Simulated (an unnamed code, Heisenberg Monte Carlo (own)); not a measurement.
## From J_ij to an ordering temperature, by hand: CrAgO2

Given the computed couplings of CrAgO2, work out by hand what they imply, and check the program's own numbers.

Method: LDA with U = 3.5 eV on Cr d; plane-wave spin-polarised DFT, collinear, default PAW files, exchange couplings from one run's states, in the unnamed code.

In doubt: couplings from runs with rigid moments are approximate, which bears on exchange couplings and what follows from them.

### Step 1. Starting point

The structure is trigonal, space group R-3m (No. 166). Conventional cell: a = 2.985 Å, b = 2.985 Å, c = 18.510 Å, α = 90.00°, β = 90.00°, γ = 120.00°. Nearest to Cr lie 6 O at 2.00 Å. Nearest to Ag lie 2 O at 2.07 Å. Nearest to O lie 3 Cr at 2.00 Å and 1 Ag at 2.07 Å. Farther neighbours and most contacts between anions are not listed.

### Step 2. What the run gave

input.yaml

```yaml
crystal:
  lattice:
    - [2.985, 1.7233905536, 12.34]
    - [0.0, 1.7233905536, 12.34]
    - [1.4925, -0.8616952767, 12.34]
  atoms:
    - { symbol: Cr, position: [0.75, 0.5, 0.5], spin: 2.5 }
    - { symbol: Cr, position: [0.25, 0.5, 0.5], spin: -2.5 }
    - { symbol: Ag, position: [0.0, 0.0, 0.0] }
    - { symbol: Ag, position: [0.5, 0.0, 0.0] }
    - { symbol: O, position: [0.94405, 0.1119, 0.1119] }
    - { symbol: O, position: [0.44405, 0.1119, 0.1119] }
    - { symbol: O, position: [0.55595, 0.8881, 0.8881] }
    - { symbol: O, position: [0.05595, 0.8881, 0.8881] }
magnetization:
  spin_polarized: true
kpoints:
  mp_grid: { grid: [5, 10, 10] }
  band_path:
    path:
      - [0.0, 0.0, 0.0]
      - [0.5, 0.5, 0.5]
      - [0.5, 0.1699174337, 0.8300825663]
      - [0.1601651326, -0.1699174337, 0.5]
      - [0.5, 0.0, 0.5]
      - [0.0, 0.0, 0.0]
      - [0.0, -0.3349587169, 0.3349587168]
    npoints: 11
hamiltonian:
  xc: lda
  hubbard:
    sites: [{ species: Cr, l: d, u_eff: 3.5, starting_ns: occupation_matrices }]
scf:
  occupations: { method: fermi_dirac, width: 0.02 }
  lower_state_search: "off"
output:
  write_bands: true
  eigenstates:
    nscf_kmesh: { grid: [7, 14, 14] }
    top_band: c90
    exchange_couplings: { magnetic: [{ species: Cr }] }
checkpoint:
  read: ground.run
```

Started as:

```
dft run input.yaml --threads 2 --pin off --max-ram 5120MiB --backend cpu --events-out ev --progress --plain --runs-dir out
```

Numbers of over 12 decimals in the logs are rounded to 6 here.

The program printed:

```text
[...]
k-point 1 ↑: bands = [... 41 lower, 10.2965, 10.5586, 10.8422, 10.9889, 13.8459, 14.6613, 15.2919, 15.3256, ... 8 higher]
  k-point 2 ↑: bands = [... 41 lower, 10.1717, 10.4815, 11.0226, 11.1091, 13.9836, 14.1569, 15.1545, 15.2613, ... 8 higher]
  k-point 57 ↓: bands = [... 41 lower, 10.4012, 10.8673, 11.3544, 11.6657, 14.5056, 14.7326, 15.0262, 15.3173, ... 8 higher]
Occupation matrices written to <dir>
[key lines of the parts left out:]
SCF converged after 11 iterations
Magnetization: 0.0000 μB (45.0000 up, 45.0000 down)
Free energy (F): -23779.495381 eV
Fermi energy:    12.663650 eV
```

Run time: 15 min. Hardware: 2 threads of Arm Neoverse V1, shared host; peak memory 3.2 GiB.

No rotation is typed; constrained moments failed or did not fit here, and the run fell back to rigid ones.

This run about the antiferromagnetic state, at rigid moments, gave the couplings below. The convention is E = −Σ J_ij e_i·e_j over ordered pairs of unit vectors, so every pair counts twice and J > 0 favours parallel moments. The Cr atoms that carry the moments see the same couplings, so one of them stands for all; s is +1 for neighbours whose moment is parallel in this state and −1 for opposed ones.

```csv
distance (Å),neighbours z,s,J (meV)
2.98,6,+1,1.38
5.17,6,+1,0.105
5.97,6,+1,-0.235
6.41,6,-1,-0.136
7.07,6,-1,-0.0613
7.67,12,-1,-0.0527
```

Shells beyond 7.67 Å are left out: from this cut on the running sum stays, over the next shells, within 2.5 % of the sum out to 11.4 Å, so closeness to the program's value is partly built in; the exercise shows the formula.

### Step 3. Mean-field temperature

Replace the neighbours of one spin by their thermal mean, ⟨e_j⟩ = s_j m ẑ. Since each pair enters the energy twice, the spin feels E = −h e_z with h = 2 J₀ m and J₀ = Σ z s J. A classical unit vector in this field has m = L(h/k_BT), and the Langevin function starts as L(x) ≈ x/3. A solution with m ≠ 0 first appears where 2 J₀/(3 k_BT) = 1.

| distance (Å) | z × s × J | term (meV) | running J₀ (meV) | 2 J₀/3k_B (K) |
| --- | --- | --- | --- | --- |
| 2.98 | 6 × (+1) × (1.38) | 8.28 | 8.28 | 64.1 |
| 5.17 | 6 × (+1) × (0.105) | 0.63 | 8.91 | 68.9 |
| 5.97 | 6 × (+1) × (-0.235) | -1.41 | 7.5 | 58.0 |
| 6.41 | 6 × (-1) × (-0.136) | 0.816 | 8.32 | 64.3 |
| 7.07 | 6 × (-1) × (-0.0613) | 0.368 | 8.68 | 67.2 |
| 7.67 | 12 × (-1) × (-0.0527) | 0.632 | 9.32 | 72.1 |

With k_B = 0.08617 meV/K: T = 2 × 9.316 / (3 × 0.08617) = 72.1 K. The program, summing all shells, gives 72.2 K.

### Step 4. A check against total energies

The energy of a collinear order is −Σ z s J a spin, with the signs s of that order. Summed by program over every pair out to 11.4 Å, against the free energies of self-consistent runs at a smearing of 0.02 eV (meV a magnetic atom, above «antiferro q=(1/2,1/2,1/2) +−»; q in fractions of the reciprocal vectors of the smallest cell):

| typed order | from the couplings | self-consistent | largest moment (μB) |
| --- | --- | --- | --- |
| ferro + | 3.56 | 3.78 | 2.49 |
| antiferro q=(0,1/2,1/2) +− | 13.6 | 12.2 | 2.46 |
| antiferro q=(0,0,1/2) +− | 13.8 | 12.4 | 2.46 |

### Step 5. Results

```yaml
j0_from_the_table: 9.32 meV
mean_field_temperature_by_hand: 72.1 K
mean_field_temperature_of_the_program: 72.2 K
```

What this shows: The table gives J₀ = 9.32 meV and a mean-field temperature of 72.1 K, 0.15 % from the program's value. Summed by distance, the neighbours at 2.98 Å support the order most, with 8.28 meV. The negative terms, 1 of 6, work against the order and lower J₀ by 1.41 meV together. The couplings miss the energies of the other orders by up to 12 %; leaving out the last 1 Å of pairs moves the sums by up to 0.0103 meV. Fluctuations lower the estimate: 47.2 K by Tyablikov, 47.9 K by Monte Carlo (own code), smoothed heat-capacity peak and 51.9 K by its susceptibility peak, against 72.2 K in mean field.

Caveats: This exercise is set only for crystals whose listed pairs give the program's mean-field value within 4 %, so that agreement is no test of the method. Temperatures are for classical spins of fixed length. Couplings at rigid moments can miss size and sign. The cell is a database entry; whether it is the phase that this substance takes at low temperature was not checked, so the results belong to this structure alone. The program's own search for lower states was off in the run that this rests on.

[Logs and program files are shortened in this print: banners, set-up blocks, solver, clock and traceback lines can be left out without a mark of their own.]

[Logs are printed without paths, hosts, clocks, repeated set-up lines and the standing remarks that a program may print on its own settings, such as how far it seeks lower states.]

[Hosts, paths, dates, database ids (printed as entryN), source tags and the programs' standing remarks are cut or masked in the printed files.]

[Where a cell is said to come from a database of computed structures, the database is the Materials Project.]
